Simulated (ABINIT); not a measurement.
## WS2 (Tungstenite): G0W0 with ABINIT, start to end

Aim: the G0W0 gap of WS2 (Tungstenite) on PBE, step by step.

Calculated with ABINIT 10.8.3; PBE and many-body steps on it, plane waves.

Report form: the programs' logs are mostly left out.

## 1. Starting point

Symmetry: P6_3/mmc, No. 194, hexagonal system. The conventional cell has a = 3.153 Å, b = 3.153 Å, c = 12.323 Å, α = 90.00°, β = 90.00°, γ = 120.00°. Nearest to W lie 6 S at 2.40 Å. S has 3 W at 2.40 Å nearest. Farther neighbours and most contacts between anions are not listed.

The cell and positions come from the Crystallography Open Database and are kept as given unless a step says otherwise. Spin-orbit coupling is left out unless a step names it.

## 2. Ground state

This step: ABINIT 10.8.3; DFT, PBE, plane waves, norm-conserving pseudopotentials.

The ground-state density comes first.

Input file run.abi:

```
acell 3*1.0 Angstrom
rprim 
  3.153199999992 0.000000000002 0.000000000000
  -1.576599999998 2.730751303206 0.000000000000
  0.000000000000 0.000000000000 12.323000000000
ntypat 2
znucl 74 16
natom 6
typat 1 1 2 2 2 2
xred 
  0.333333333333 0.666666666667 0.250000000000
  0.666666666667 0.333333333333 0.750000000000
  0.333333333333 0.666666666667 0.622500000000
  0.666666666667 0.333333333333 0.122500000000
  0.333333333333 0.666666666667 0.877500000000
  0.666666666667 0.333333333333 0.377500000000
pp_dirpath "pseudos"
pseudos "W.upf, S.upf"
ecut 31
ngkpt 6 6 2
nshiftk 1
shiftk 0 0 0
kptopt 1
chksymbreak 0
nband 33
occopt 1
tolvrs 1e-10
nstep 60
prtwf 0
optforces 0
optstress 0
indata_prefix "in"
outdata_prefix "out"
tmpdata_prefix "tmp"
```

Run with:

```
> OMP_NUM_THREADS=1 mpirun -n 4 abinit run.abi > log
```

The job ended after 39 s (4 MPI ranks of Arm Neoverse V1, shared host; peak memory 0.37 GiB; 2.6 min of CPU time).

This step gave:

```
total energy               : -5334.2369 eV
gap                        : 0.9807 eV
k of the valence top       : 0, 0, 0
k of the conduction bottom : 0.1667, 0.1667, 0
least direct gap           : 1.837 eV
```

The gap is indirect, with the least direct gap 0.86 eV higher.

## 3. Bands along the symmetry lines

The cheap functional maps the bands first; the places of the edges decide which points the dearer methods must see.

Input file run.abi:

```
acell 3*1.0 Angstrom
rprim 
  3.153199999992 0.000000000002 0.000000000000
  -1.576599999998 2.730751303206 0.000000000000
  0.000000000000 0.000000000000 12.323000000000
ntypat 2
znucl 74 16
natom 6
typat 1 1 2 2 2 2
xred 
  0.333333333333 0.666666666667 0.250000000000
  0.666666666667 0.333333333333 0.750000000000
  0.333333333333 0.666666666667 0.622500000000
  0.666666666667 0.333333333333 0.122500000000
  0.333333333333 0.666666666667 0.877500000000
  0.666666666667 0.333333333333 0.377500000000
pp_dirpath "pseudos"
pseudos "W.upf, S.upf"
ecut 31
iscf -2
irdden 1
kptopt 0
nkpt 75
kpt 
  0.00000000 0.00000000 0.00000000
  0.06250000 0.00000000 0.00000000
  0.12500000 0.00000000 0.00000000
  0.18750000 0.00000000 0.00000000
  0.25000000 0.00000000 0.00000000
  0.31250000 0.00000000 0.00000000
  0.37500000 0.00000000 0.00000000
  0.43750000 0.00000000 0.00000000
  0.50000000 0.00000000 0.00000000
  0.47916667 0.04166667 0.00000000
  0.45833333 0.08333333 0.00000000
  0.43750000 0.12500000 0.00000000
  0.41666666 0.16666666 0.00000000
  0.39583333 0.20833333 0.00000000
  0.37500000 0.25000000 0.00000000
  0.35416666 0.29166666 0.00000000
  0.33333333 0.33333333 0.00000000
  0.29166666 0.29166666 0.00000000
  0.25000000 0.25000000 0.00000000
  0.20833333 0.20833333 0.00000000
  0.16666666 0.16666666 0.00000000
  0.12500000 0.12500000 0.00000000
  0.08333333 0.08333333 0.00000000
  0.04166667 0.04166667 0.00000000
  0.00000000 0.00000000 0.00000000
  0.00000000 0.00000000 0.06250000
  0.00000000 0.00000000 0.12500000
  0.00000000 0.00000000 0.18750000
  0.00000000 0.00000000 0.25000000
  0.00000000 0.00000000 0.31250000
  0.00000000 0.00000000 0.37500000
  0.00000000 0.00000000 0.43750000
  0.00000000 0.00000000 0.50000000
  0.06250000 0.00000000 0.50000000
  0.12500000 0.00000000 0.50000000
  0.18750000 0.00000000 0.50000000
  0.25000000 0.00000000 0.50000000
  0.31250000 0.00000000 0.50000000
  0.37500000 0.00000000 0.50000000
  0.43750000 0.00000000 0.50000000
  0.50000000 0.00000000 0.50000000
  0.47916667 0.04166667 0.50000000
  0.45833333 0.08333333 0.50000000
  0.43750000 0.12500000 0.50000000
  0.41666666 0.16666666 0.50000000
  0.39583333 0.20833333 0.50000000
  0.37500000 0.25000000 0.50000000
  0.35416666 0.29166666 0.50000000
  0.33333333 0.33333333 0.50000000
  0.29166666 0.29166666 0.50000000
  0.25000000 0.25000000 0.50000000
  0.20833333 0.20833333 0.50000000
  0.16666666 0.16666666 0.50000000
  0.12500000 0.12500000 0.50000000
  0.08333333 0.08333333 0.50000000
  0.04166667 0.04166667 0.50000000
  0.00000000 0.00000000 0.50000000
  0.50000000 0.00000000 0.50000000
  0.50000000 0.00000000 0.43750000
  0.50000000 0.00000000 0.37500000
  0.50000000 0.00000000 0.31250000
  0.50000000 0.00000000 0.25000000
  0.50000000 0.00000000 0.18750000
  0.50000000 0.00000000 0.12500000
  0.50000000 0.00000000 0.06250000
  0.50000000 -0.00000000 0.00000000
  0.33333333 0.33333333 0.50000000
  0.33333333 0.33333333 0.43750000
  0.33333333 0.33333333 0.37500000
  0.33333333 0.33333333 0.31250000
  0.33333333 0.33333333 0.25000000
  0.33333333 0.33333333 0.18750000
  0.33333333 0.33333333 0.12500000
  0.33333333 0.33333333 0.06250000
  0.33333333 0.33333333 0.00000000
istwfk *1
nband 38
nbdbuf 7
tolwfr 1e-07
nstep 50
prtwf 0
prtvol 0
indata_prefix "in"
outdata_prefix "out"
tmpdata_prefix "tmp"
```

The job ended after 80 s (4 MPI ranks; peak memory 0.53 GiB).

This step gave:

```yaml
gap: 0.9807 eV
k_of_the_valence_top: 0, 0, 0
k_of_the_conduction_bottom: 0.1667, 0.1667, 0
least_direct_gap: 1.837 eV
```

The gap is 0.981 eV, as in the run before at this level.

Electronic bands along the path, in eV, zero at the top of the highest filled band:

```csv
point,band 23,band 24,band 25,band 26,band 27,band 28,band 29,band 30
Γ,-2.19,-1.52,-1.22,0.00,2.31,2.31,2.32,2.32
halfway,-2.57,-1.88,-1.62,-1.48,1.35,1.85,2.08,2.30
M,-1.97,-1.76,-1.71,-1.53,2.33,2.38,2.61,2.91
halfway,-3.01,-2.62,-1.21,-0.96,1.96,2.06,2.69,2.91
K,-2.94,-2.94,-0.74,-0.53,1.31,1.31,2.05,3.28
halfway,-2.11,-1.85,-1.53,-1.50,0.98,1.83,2.08,2.19
Γ,-2.19,-1.52,-1.22,0.00,2.31,2.31,2.32,2.32
halfway,-2.20,-2.13,-0.74,-0.08,2.31,2.31,2.31,2.31
A,-2.21,-2.21,-0.32,-0.32,2.30,2.30,2.30,2.30
halfway,-2.36,-2.36,-1.51,-1.51,1.77,1.77,1.96,1.96
L,-1.87,-1.87,-1.60,-1.60,2.35,2.35,2.78,2.78
halfway,-2.88,-2.88,-1.07,-1.07,2.01,2.01,2.86,2.86
H,-3.11,-3.11,-0.65,-0.65,1.31,1.31,2.58,2.58
halfway,-2.04,-2.04,-1.51,-1.51,1.38,1.38,2.22,2.22
A,-2.21,-2.21,-0.32,-0.32,2.30,2.30,2.30,2.30
jump to L,-1.87,-1.87,-1.60,-1.60,2.35,2.35,2.78,2.78
halfway,-1.94,-1.79,-1.67,-1.55,2.34,2.37,2.67,2.88
M,-1.97,-1.76,-1.71,-1.53,2.33,2.38,2.61,2.91
jump to H,-3.11,-3.11,-0.65,-0.65,1.31,1.31,2.58,2.58
halfway,-3.01,-3.01,-0.71,-0.57,1.31,1.31,2.20,3.04
K,-2.94,-2.94,-0.74,-0.53,1.31,1.31,2.05,3.28
```

## 4. Empty states on the mesh, 3×3×1 mesh, 1100 bands

The sums over transitions need many empty states on a uniform mesh; this step solves for them.

Input file run.abi:

```
acell 3*1.0 Angstrom
rprim 
  3.153199999992 0.000000000002 0.000000000000
  -1.576599999998 2.730751303206 0.000000000000
  0.000000000000 0.000000000000 12.323000000000
ntypat 2
znucl 74 16
natom 6
typat 1 1 2 2 2 2
xred 
  0.333333333333 0.666666666667 0.250000000000
  0.666666666667 0.333333333333 0.750000000000
  0.333333333333 0.666666666667 0.622500000000
  0.666666666667 0.333333333333 0.122500000000
  0.333333333333 0.666666666667 0.877500000000
  0.666666666667 0.333333333333 0.377500000000
pp_dirpath "pseudos"
pseudos "W.upf, S.upf"
ecut 31
ngkpt 3 3 1
nshiftk 1
shiftk 0 0 0
kptopt 1
chksymbreak 0
iscf -2
irdden 1
istwfk *1
nband 1100
nbdbuf 100
tolwfr 1e-09
nstep 60
prtvol 0
indata_prefix "in"
outdata_prefix "out"
tmpdata_prefix "tmp"
```

Run with:

```
> OMP_NUM_THREADS=1 mpirun -n 3 abinit run.abi > log
```

It took 21 min on 3 MPI ranks; peak memory 0.8 GiB.

Numbers from this step:

* gap: 1.305 eV
* k of the valence top: 0, 0, 0
* k of the conduction bottom: 0.3333, 0.3333, 0
* least direct gap: 1.837 eV
* k points computed: 3
* lowest point of the top converged band, above the valence top: 235.5393 eV

On this mesh the gap is 1.305 eV. The earlier step found 0.981 eV, so this mesh misses an edge.

## 5. Screening, 3×3×1 mesh, 1000 bands, screening to 375.5 eV

The RPA dielectric matrix is built and inverted for each q.

This step: RPA screening on PBE, plane waves, norm-conserving pseudopotentials.

Changes to run.abi since step 4:

```diff
@@ -24,10 +24,11 @@
 chksymbreak 0
-iscf -2
-irdden 1
 istwfk *1
-nband 1100
-nbdbuf 100
-tolwfr 1e-09
-nstep 60
-prtvol 0
+occopt 1
+irdwfk 1
+optdriver 3
+nband 1000
+ecuteps 13.8
+inclvkb 2
+awtr 1
+symchi 1
 indata_prefix "in"
```

Run with:

```
> OMP_NUM_THREADS=1 mpirun -n 4 abinit run.abi > log
```

Run time: 14 min. Hardware: 4 MPI ranks; peak memory 4.1 GiB.

This step gave:

- ε∞ with local fields, on this mesh, along the program's q direction: 17.26
- the same without local fields: 19.49
- plasma frequency: 25.99 eV
- plane waves in the screening matrix: 1695

Local fields lower ε∞ by 11 %. On a Γ-centred mesh this coarse the value itself is usually too large, while a short band sum pulls it down.

## 6. Self-energy, 3×3×1 mesh, 1000 bands, screening to 375.5 eV

The self-energy is evaluated for the states that the input lists, and the levels follow from it, in one-shot runs by the linearised quasiparticle equation.

This step: G0W0 on PBE, plane waves, norm-conserving pseudopotentials.

Changes to run.abi since step 5:

```diff
@@ -27,8 +27,17 @@
 irdwfk 1
-optdriver 3
+optdriver 4
 nband 1000
+gwcalctyp 0
+ecutsigx 31
+symsigma 1
+nkptgw 2
+kptgw 
+  0.0000000000 0.0000000000 0.0000000000
+  0.3333333333 0.3333333333 0.0000000000
+bdgw 
+  25 28
+  25 28
 ecuteps 13.8
-inclvkb 2
-awtr 1
-symchi 1
+irdscr 1
+ppmodel 1
 indata_prefix "in"
```

Run time: 15 min. Hardware: 4 MPI ranks; peak memory 5.6 GiB.

This step gave:

- G0W0 gap on the points computed: 1.950 eV
- starting gap on the mesh: 1.305 eV
- k of the valence top: 0, 0, 0
- k of the conduction bottom: 0.3333, 0.3333, 0
- Z at the valence top: 0.779
- Z at the conduction bottom: 0.779
- least direct G0W0 gap on the computed points: 2.494 eV

The gap on the mesh goes from 1.31 eV to 1.95 eV, a correction of +0.64 eV. The start differs from the 0.98 eV found before because the two sample other k points.

Limits: finite bands, cutoff and mesh; no spin-orbit coupling; coarse k mesh. v1 is the top filled band, c1 the lowest empty one. Levels before and after the correction, in eV, zero at the valence-band top of each column:

```csv
,conduction bottom,valence top
Kohn-Sham,1.31,0.00
G0W0,1.95,0.00
```

|  | level | energy (eV) |
| --- | --- | --- |
| Kohn-Sham | Γ v2 | -1.221 |
| Kohn-Sham | Γ v1 | 0.000 |
| Kohn-Sham | Γ c1-c2 | 2.311 |
| Kohn-Sham | (0.333 0.333 0) v2 | -0.739 |
| Kohn-Sham | (0.333 0.333 0) v1 | -0.532 |
| Kohn-Sham | (0.333 0.333 0) c1-c2 | 1.305 |
| G0W0 | Γ v2 | -1.256 |
| G0W0 | Γ v1 | 0.000 |
| G0W0 | Γ c1-c2 | 2.836 |
| G0W0 | (0.333 0.333 0) v2 | -0.767 |
| G0W0 | (0.333 0.333 0) v1 | -0.544 |
| G0W0 | (0.333 0.333 0) c1-c2 | 1.950 |

## 7. Where the time went

Times are wall times on the hardware named with each run, good to a factor of about two.

```
                          step    time  share  memory (GiB)
                  ground state    39 s    1 %          0.37
bands along the symmetry lines    80 s    3 %          0.53
      empty states on the mesh  21 min   40 %           0.8
                     screening  14 min   27 %           4.1
                   self-energy  15 min   29 %           5.6
```

## 8. Outcome

| Quantity | Value |
| --- | --- |
| PBE gap | 0.98 eV, indirect |
| G0W0 gap on the mesh | 1.95 eV |
| G0W0 gap over the zone (rigid shift) | 1.63 eV |
| GW settings | 3×3×1 mesh, 1000 bands, screening to 375.5 eV, Godby-Needs plasmon pole |
| known limits | not at the basis limit; no spin-orbit coupling; coarse k mesh |

In words: G0W0 moves the gap on the mesh from 1.31 eV to 1.95 eV (+0.64 eV), with Z of 0.78 and 0.78 at the edges. The mesh misses the band edges by 0.32 eV in all; a rigid shift gives 1.63 eV for the zone. Local fields lower the RPA ε∞ on this mesh from 19.49 to 17.26; a Γ-centred mesh this coarse tends to raise both, most where the direct gap is narrow, while a short band sum lowers them. Only 2 of the mesh's irreducible points were corrected, so a valley elsewhere could overtake. Bands and cutoff are finite, so the gap is not at the basis limit. The miss can reach some tenths of an eV and take either sign; the mesh is an error of its own. In the G0W0 run levels were corrected at 2 k points alone, so a gap called «on the mesh» is the least over those, and an edge elsewhere would be missed. A denser mesh or path gives a starting gap of 0.98 eV: the GW mesh misses a band edge, so its gaps are not the fundamental one. The 3×3×1 mesh is coarse for this cell, which bears on the long-range parts of exchange and screening. The many-body steps are scalar-relativistic: spin-orbit coupling is not in them.

[Paths, hosts, dates, memory and timing lines, banners, echoed tables and standing remarks are left out of the program output.]

[Logs are printed without paths, hosts, clocks, repeated set-up lines and the standing remarks that a program may print on its own settings, such as how far it seeks lower states.]

[Runs of the session that timed out or met a known fault of the program may be left out.]

[Hosts, paths, dates, database ids (printed as entryN), source tags and the programs' standing remarks are cut or masked in the printed files.]

[G0W0 gaps are taken among the corrected bands and points alone; a level outside them can change the order at an edge.]

[Where the unnamed code stands beside ABINIT at settings called matched, ABINIT's density can come from a denser mesh and the files from another edition; pairs whose starting gaps differed by over 0.03 eV were left out, so agreement reads better than it is.]
